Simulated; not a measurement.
## Zn on the Cd site in CdS: levels by LDA and G0W0

Aim: see whether Zn on the Cd site in CdS puts levels into the gap, and how many-body corrections move them.

Program: an electronic-structure code. Level of theory: LDA, HSE06 and G0W0 in a supercell, plane waves, PAW. Results are calculated unless marked as measured.

This is a report of a sequence of runs, with most program output left out.

The database entry behind the starting cell differs from later determinations by our own check (about 0.35 % long), so it need not match the best structure at ambient conditions.

### 1. The structure

The cell holds 32 atoms: 1 Zn, 15 Cd and 16 S. Its edges and angles: a = 8.300 Å, b = 8.300 Å, c = 13.474 Å, α = 90.0°, β = 90.0°, γ = 60.0°. It derives from CdS. Nearest the centre at fractional (0.833, 0.833, 0.000): Zn1 at 0.00 Å, S17 at 2.37 Å, S30 at 2.40 Å, S26 at 2.40 Å, S28 at 2.40 Å, Cd13 at 4.08 Å, Cd9 at 4.08 Å, Cd11 at 4.08 Å.

The structure was relaxed with LDA (ions only). The runs that relaxed it are not among those shown.

### 2. The perfect supercell: LDA

This step: DFT, LDA, plane waves, PAW; PAW set soft_1.

File input.yaml:

```yaml
crystal:
  lattice:
    - [4.15, -7.1880108514, 0.0]
    - [-4.15, -7.1880108514, 0.0]
    - [0.0, 0.0, -13.474]
  atoms:
    - { symbol: Cd, position: [0.8333333333, 0.8333333333, 0.0003911308] }
    - { symbol: Cd, position: [0.8333333333, 0.8333333333, 0.5003911308] }
    - { symbol: Cd, position: [0.3333333333, 0.8333333333, 0.0003911308] }
    - { symbol: Cd, position: [0.3333333333, 0.8333333333, 0.5003911308] }
    - { symbol: Cd, position: [0.3333333333, 0.3333333333, 0.0003911308] }
    - { symbol: Cd, position: [0.3333333333, 0.3333333333, 0.5003911308] }
    - { symbol: Cd, position: [0.8333333333, 0.3333333333, 0.0003911308] }
    - { symbol: Cd, position: [0.8333333333, 0.3333333333, 0.5003911308] }
[... 20 atom lines left out ...]
    - { symbol: S, position: [0.6666666667, 0.1666666667, 0.5621088692] }
    - { symbol: S, position: [0.6666666667, 0.1666666667, 0.0621088692] }
    - { symbol: S, position: [0.1666666667, 0.1666666667, 0.5621088692] }
    - { symbol: S, position: [0.1666666667, 0.1666666667, 0.0621088692] }
kpoints:
  mp_grid: { grid: [2, 2, 2] }
hamiltonian:
  xc: lda
  pseudopotentials: { kind: paw, paw: { folder: soft_1 }, xc_functional: pbe }
scf:
  occupations: { method: fixed }
  n_extra_bands: 11
output:
  eigenvalues: true
```

The run is started by

```console
dft run input.yaml --threads 3 --pin off --max-ram 92160MiB --backend cuda --events-out ev --progress --plain --runs-dir out --devices 1 --max-vram 13GiB
```

It took 8.3 s on 1 × NVIDIA H100 80GB HBM3 (shared by 6 runs) with 3 threads of AMD EPYC 7R13 (Zen 3), shared host; peak memory 1.1 GiB; 5 s of CPU time.

This step gave:

```yaml
gap: 0.9056 eV
valence_top_at: k = Γ
conduction_bottom_at: k = Γ
least_direct_gap: 0.9056 eV
```

In a supercell the zone is folded, so edges from different points of the primitive zone can meet at one k.

### 3. The perfect supercell: G0W0

Now the one-shot GW correction: screening in the RPA, then the self-energy of the levels asked for. This step takes PAW set soft_1 files.

This step: G0W0 on LDA, plane waves, PAW; PAW set soft_1.

input.yaml, as its differences from that of step 2:

```diff
@@ -45,4 +45,6 @@
   occupations: { method: fixed }
-  n_extra_bands: 11
-output:
-  eigenvalues: true
+gw:
+  n_empty_bands: 1185
+  ecut_chi: 112.0
+  qp_bands: [v5, c5]
+  screening: { model: contour_deformation }
```

It took 75 s on 1 × NVIDIA H100 80GB HBM3 (shared by 6 runs) with 3 threads; peak memory 5.6 GiB; 2 min of CPU time.

Numbers from this step:

* bands summed: 1393
* RPA ε∞ on this mesh (eigenvalues): 9.833, 11.22, 11.22
* plane waves in the screening matrix: 2177
* G0W0 gap on the mesh: 1.772 eV
* k of the valence top: 0, 0, 0
* k of the conduction bottom: 0, 0, 0
* starting gap on the mesh: 0.9057 eV
* least direct G0W0 gap on the computed points: 1.772 eV

The gap on the mesh goes from 0.91 eV to 1.77 eV, a correction of +0.87 eV. Between the two edge states, bare exchange in place of the xc potential would open the gap by 6.81 eV, and correlation takes back 5.95 eV.

### 4. The perfect supercell: HSE06

HSE06 mixes in a quarter of exact exchange at short range. Exchange couples all pairs of k points, which makes a full band path dear, so levels are read on the mesh and at chosen points.

This step: DFT, HSE06, plane waves, PAW; PAW set soft_1.

input.yaml, as its differences from that of step 3:

```diff
@@ -41,10 +41,8 @@
 hamiltonian:
-  xc: lda
-  pseudopotentials: { kind: paw, paw: { folder: soft_1 }, xc_functional: pbe }
+  xc: hse06
+  pseudopotentials: { kind: paw, paw: { folder: soft_1 } }
 scf:
   occupations: { method: fixed }
-gw:
-  n_empty_bands: 1185
-  ecut_chi: 112.0
-  qp_bands: [v5, c5]
-  screening: { model: contour_deformation }
+  n_extra_bands: 7
+output:
+  eigenvalues: true
```

It took 42 s on 1 × NVIDIA H100 80GB HBM3 (shared by 6 runs) with 3 threads; peak memory 2.4 GiB.

Numbers from this step:

- gap: 2.227 eV
- valence top at: k = Γ
- conduction bottom at: k = Γ
- least direct gap: 2.227 eV

The gap stands +1.32 eV against LDA.

### 5. Is the closed shell lowest? The triplet at this geometry

This step: DFT, LDA, plane waves, PAW; PAW set soft_1.

File input.yaml:

```yaml
crystal:
  lattice:
    - [4.15, -7.1880108514, 0.0]
    - [-4.15, -7.1880108514, 0.0]
    - [0.0, 0.0, -13.474]
  atoms:
    - { symbol: Zn, position: [0.8333333333, 0.8333333333, 0.0002343295] }
    - { symbol: Cd, position: [0.8333333333, 0.8333333333, 0.500717035] }
    - { symbol: Cd, position: [0.3330834961, 0.8338330079, 0.0008474476] }
    - { symbol: Cd, position: [0.3341624712, 0.8316750575, 0.5000814134] }
    - { symbol: Cd, position: [0.3330834961, 0.3330834961, 0.0008474476] }
    - { symbol: Cd, position: [0.3341624712, 0.3341624712, 0.5000814134] }
    - { symbol: Cd, position: [0.8338330079, 0.3330834961, 0.0008474476] }
    - { symbol: Cd, position: [0.8316750575, 0.3341624712, 0.5000814134] }
[... 20 atom lines left out ...]
    - { symbol: S, position: [0.6670472327, 0.1659055347, 0.5643309962] }
    - { symbol: S, position: [0.6753279497, 0.1493441006, 0.0570209818] }
    - { symbol: S, position: [0.1666666667, 0.1666666667, 0.5607050127] }
    - { symbol: S, position: [0.1666666667, 0.1666666667, 0.0636155435] }
kpoints:
  mp_grid: { grid: [2, 2, 2] }
hamiltonian:
  xc: lda
  pseudopotentials: { kind: paw, paw: { folder: soft_1 }, xc_functional: pbe }
scf:
  occupations: { method: fermi_dirac, width: 0.01 }
  n_extra_bands: 14
output:
  eigenvalues: true
magnetization:
  spin_polarized: true
  initial_magnetization: 2.0
  spin_locking: { lock_magnetization: hard }
```

Elapsed: 18 s, on 1 × NVIDIA H100 80GB HBM3 (shared by 6 runs) with 3 threads; peak memory 1.1 GiB.

### 6. The defect cell: LDA

input.yaml, as its differences from that of step 5:

```diff
@@ -44,9 +44,17 @@
 scf:
-  occupations: { method: fermi_dirac, width: 0.01 }
-  n_extra_bands: 14
+  occupations: { method: fixed }
+  n_extra_bands: 11
 output:
   eigenvalues: true
-magnetization:
-  spin_polarized: true
-  initial_magnetization: 2.0
-  spin_locking: { lock_magnetization: hard }
+  band_densities:
+    - { bands: [v5, v5] }
+    - { bands: [v4, v4] }
+    - { bands: [v3, v3] }
+    - { bands: [v2, v2] }
+    - { bands: [v1, v1] }
+    - { bands: [c1, c1] }
+    - { bands: [c2, c2] }
+    - { bands: [c3, c3] }
+    - { bands: [c4, c4] }
+    - { bands: [c5, c5] }
+  volumetric_format: npy
```

It took 17 s on 1 × NVIDIA H100 80GB HBM3 (shared by 6 runs) with 3 threads; peak memory 1.4 GiB; 18 s of CPU time.

Numbers from this step:

```
highest filled to lowest empty level : 0.9042 eV
highest filled level at              : k = Γ
lowest empty level at                : k = Γ
least direct gap                     : 0.9042 eV
```

Levels on the run's own zero; densities are means over the k mesh. Frontier bands, by row:

```csv
band,lowest (eV),highest (eV),share of its density within 3 A of the centre,share of the cell's volume,participation ratio
v5,5.377,5.859,0.1182,0.1408,0.2304
v4,5.644,6.089,0.2478,0.1408,0.2102
v3,5.713,6.177,0.145,0.1408,0.2392
v2,5.721,6.227,0.1201,0.1408,0.1879
v1,5.722,6.227,0.1193,0.1408,0.1773
c1,7.131,9.072,0.1632,0.1408,0.4742
c2,8.079,9.14,0.1304,0.1408,0.4861
c3,8.738,9.652,0.2065,0.1408,0.4759
c4,8.855,9.783,0.1282,0.1408,0.4885
c5,9.246,9.881,0.188,0.1408,0.5188
```

Band density in the ac plane at fractional y = 0.833, through the centre, with atoms of Zn and Cd and S within 0.45 Å of it.

Values in units of 1e-2 Å⁻³, 13 rows by 16 columns, each cell a mean:
```
0.0 0.0 0.0 0.1 0.3 1.0 0.4 0.1 0.0 0.0 0.0 0.0 0.0 0.2 0.1 0.0
0.0 0.0 0.1 0.4 1.5 2.6 1.6 0.5 0.1 0.0 0.0 0.2 0.3 0.0 0.3 0.2
0.1 0.0 0.1 0.6 1.7 2.1 1.8 0.6 0.1 0.0 0.1 0.3 0.6 0.1 0.6 0.4
0.0 0.0 0.0 0.2 0.8 1.3 0.8 0.2 0.1 0.0 0.0 0.0 0.0 0.0 0.0 0.0
0.1 0.1 0.1 0.0 0.0 0.0 0.0 0.0 0.1 0.1 0.1 0.0 0.0 0.0 0.0 0.0
0.3 0.5 0.5 0.2 0.1 0.1 0.1 0.2 0.4 0.5 0.3 0.1 0.0 0.0 0.0 0.1
0.1 0.2 0.2 0.2 0.5 0.9 0.5 0.2 0.2 0.2 0.1 0.1 0.4 0.6 0.4 0.1
0.0 0.0 0.0 0.1 0.1 0.0 0.1 0.1 0.0 0.0 0.0 0.1 0.1 0.0 0.1 0.1
0.1 0.0 0.1 0.4 0.8 0.1 0.7 0.4 0.1 0.0 0.1 0.6 1.2 0.2 1.1 0.7
0.1 0.0 0.1 0.3 0.5 0.1 0.4 0.3 0.1 0.0 0.1 0.4 0.6 0.2 0.6 0.4
0.0 0.0 0.0 0.0 0.0 0.0 0.0 0.0 0.0 0.0 0.0 0.0 0.0 0.0 0.0 0.0
0.2 0.3 0.2 0.1 0.1 0.1 0.1 0.1 0.2 0.3 0.2 0.1 0.0 0.0 0.0 0.1
0.2 0.4 0.3 0.1 0.5 1.3 0.5 0.1 0.3 0.4 0.2 0.0 0.1 0.4 0.1 0.0
```
Columns run along a (8.3 Å), rows up along c (13.5 Å). Atoms in or near the plane, at fractional coordinates: Zn at (0.83, 0.00), Cd at (0.83, 0.50), Cd at (0.33, 0.00), Cd at (0.33, 0.50), S at (0.83, 0.82), S at (0.83, 0.31), S at (0.33, 0.81), S at (0.33, 0.31).

Band density in the ac plane at fractional y = 0.833, through the centre, with atoms of Zn and Cd and S within 0.45 Å of it.

Values in units of 1e-2 Å⁻³, 13 rows by 16 columns, each cell a mean:
```
0.1 0.1 0.1 0.1 0.3 0.6 0.3 0.1 0.1 0.1 0.1 0.1 0.4 1.5 0.4 0.1
0.1 0.0 0.1 0.4 1.1 1.4 1.1 0.4 0.1 0.0 0.1 0.6 1.4 1.4 1.4 0.6
0.2 0.1 0.2 0.9 2.1 1.2 2.1 1.0 0.2 0.1 0.2 1.0 2.1 1.1 2.1 1.1
0.1 0.1 0.1 0.2 0.5 0.7 0.5 0.2 0.1 0.1 0.1 0.2 0.3 0.4 0.3 0.2
0.1 0.1 0.1 0.0 0.0 0.0 0.0 0.0 0.0 0.1 0.1 0.0 0.0 0.0 0.0 0.0
0.0 0.0 0.0 0.0 0.1 0.2 0.1 0.0 0.0 0.0 0.0 0.0 0.1 0.4 0.1 0.0
0.1 0.1 0.0 0.0 0.2 0.6 0.2 0.0 0.0 0.1 0.1 0.0 0.3 1.0 0.3 0.0
0.1 0.0 0.0 0.1 0.3 0.4 0.3 0.1 0.0 0.0 0.1 0.2 0.4 0.6 0.4 0.2
0.3 0.0 0.2 1.0 2.2 1.3 2.2 1.1 0.2 0.0 0.2 1.3 2.9 1.7 2.9 1.4
0.2 0.1 0.1 0.7 1.5 1.1 1.5 0.8 0.2 0.1 0.2 0.9 2.0 1.8 2.0 1.0
0.1 0.1 0.0 0.0 0.1 0.1 0.1 0.0 0.0 0.1 0.1 0.1 0.1 0.2 0.1 0.1
0.3 0.3 0.2 0.1 0.0 0.1 0.0 0.1 0.2 0.3 0.3 0.2 0.0 0.0 0.0 0.2
0.5 0.5 0.3 0.1 0.4 1.0 0.4 0.1 0.3 0.5 0.5 0.3 0.5 3.3 0.7 0.3
```
Columns run along a (8.3 Å), rows up along c (13.5 Å). Atoms in or near the plane, at fractional coordinates: Zn at (0.83, 0.00), Cd at (0.83, 0.50), Cd at (0.33, 0.00), Cd at (0.33, 0.50), S at (0.83, 0.82), S at (0.83, 0.31), S at (0.33, 0.81), S at (0.33, 0.31).

The triplet lies +2.27 eV from this closed shell.

### 7. The defect cell: G0W0, 2×2×2 mesh, 1185 empty bands, screening to 112 eV, PAW set soft_1 files

This step: G0W0 on LDA, plane waves, PAW; PAW set soft_1.

input.yaml, as its differences from that of step 6:

```diff
@@ -45,16 +45,6 @@
   occupations: { method: fixed }
-  n_extra_bands: 11
-output:
-  eigenvalues: true
-  band_densities:
-    - { bands: [v5, v5] }
-    - { bands: [v4, v4] }
-    - { bands: [v3, v3] }
-    - { bands: [v2, v2] }
-    - { bands: [v1, v1] }
-    - { bands: [c1, c1] }
-    - { bands: [c2, c2] }
-    - { bands: [c3, c3] }
-    - { bands: [c4, c4] }
-    - { bands: [c5, c5] }
-  volumetric_format: npy
+gw:
+  n_empty_bands: 1185
+  ecut_chi: 112.0
+  qp_bands: [v5, c5]
+  screening: { model: contour_deformation }
```

Run time: 2 min. Hardware: 1 × NVIDIA H100 80GB HBM3 (shared by 6 runs) with 3 threads; peak memory 5.2 GiB; 3.2 min of CPU time.

Numbers from this step:

| Quantity | Value |
| --- | --- |
| bands summed | 1389 |
| RPA ε∞ on this mesh (eigenvalues) | 9.805, 11.22, 11.22 |
| plane waves in the screening matrix | 2177 |
| q-points in the mesh | 8 |
| G0W0, highest filled to lowest empty level | 1.783 eV |
| k of the highest filled level | 0, 0, 0 |
| k of the lowest empty level | 0, 0, 0 |
| the same at the start | 0.9042 eV |
| Z of the highest filled level | 0.7261 |
| Z of the lowest empty level | 0.7675 |
| least direct G0W0 gap on the computed points | 1.783 eV |

The gap on the mesh goes from 0.90 eV to 1.78 eV, a correction of +0.88 eV. Between the two edge states, bare exchange in place of the xc potential would open the gap by 6.83 eV, and correlation takes back 5.95 eV.

### 8. The defect cell: HSE06

This step: DFT, HSE06, plane waves, PAW; PAW set soft_1.

input.yaml, as its differences from that of step 7:

```diff
@@ -41,10 +41,8 @@
 hamiltonian:
-  xc: lda
-  pseudopotentials: { kind: paw, paw: { folder: soft_1 }, xc_functional: pbe }
+  xc: hse06
+  pseudopotentials: { kind: paw, paw: { folder: soft_1 } }
 scf:
   occupations: { method: fixed }
-gw:
-  n_empty_bands: 1185
-  ecut_chi: 112.0
-  qp_bands: [v5, c5]
-  screening: { model: contour_deformation }
+  n_extra_bands: 7
+output:
+  eigenvalues: true
```

The job ended after 62 s (1 × NVIDIA H100 80GB HBM3 (shared by 6 runs) with 3 threads; peak memory 2.4 GiB; 76 s of CPU time).

Numbers from this step:

- highest filled to lowest empty level: 2.227 eV
- highest filled level at: k = Γ
- lowest empty level at: k = Γ
- least direct gap: 2.227 eV
- exact-exchange fraction: 0.25

The gap stands +1.32 eV against LDA.

### 9. Levels and corrections

Bands near the gap of the defect cell: share of density within 3 Å of the centre, width over the mesh, and mean G0W0 correction less that of v1. Within a degenerate set only the sum of the shares has meaning.

```csv
band,share near centre,LDA width (eV),mean correction (eV),Z
v5,0.12,0.48,−0.02,0.72
v4,0.25,0.45,−0.01,0.72
v3,0.14,0.46,+0.005,0.73
v2,0.12,0.51,−0.002,0.72
v1,0.12,0.50,+0.00,0.72
c1,0.16,1.94,+0.91,0.76
c2,0.13,1.06,+0.93,0.76
c3,0.21,0.91,+0.98,0.76
c4,0.13,0.93,+0.97,0.75
c5,0.19,0.63,+0.98,0.76
```

```csv
level,"gap, perfect (eV)","highest filled to lowest empty, defect cell (eV)"
LDA,0.91,0.90
HSE06,2.23,2.23
G0W0,1.77,1.78
```

### 10. Results

| Property | Result |
| --- | --- |
| LDA, defect cell | 0.90 eV |
| HSE06, defect cell | 2.23 eV |
| G0W0, defect cell | 1.78 eV |
| G0W0, perfect cell | 1.77 eV |
| supercell | 32 atoms, 2×2×2 mesh |
| known limits | not at the basis limit; no spin-orbit coupling; coarse k mesh |

In words: No band shown gathers strongly near the centre, so the defect puts no clear level into the gap. G0W0 opens the host gap by +0.87 eV and the separation of highest filled and lowest empty level in the defect cell by +0.88 eV. Levels are vertical, at one geometry; charge transition levels would need relaxation in each state. The 2×2×2 mesh is coarse for this cell (its supercell is 17 Å along the shortest edge). The RPA ε∞ on it, from the LDA start, is 9.81 and 11.22; such meshes misread the long-range screening, most where the gap is narrow. The many-body steps are scalar-relativistic: spin-orbit coupling is not in them.

[Paths, hosts, dates, memory and timing lines, banners, echoed tables and standing remarks are left out of the program output.]

[Logs are printed without paths, hosts, clocks, repeated set-up lines and the standing remarks that a program may print on its own settings, such as how far it seeks lower states.]

[Runs of the session that timed out or met a known fault of the program may be left out.]

[Cells called generated may have been cut or substituted from an entry of the Crystallography Open Database or the Materials Project.]

[Hosts, paths, dates, database ids (printed as entryN), source tags and the programs' standing remarks are cut or masked in the printed files.]
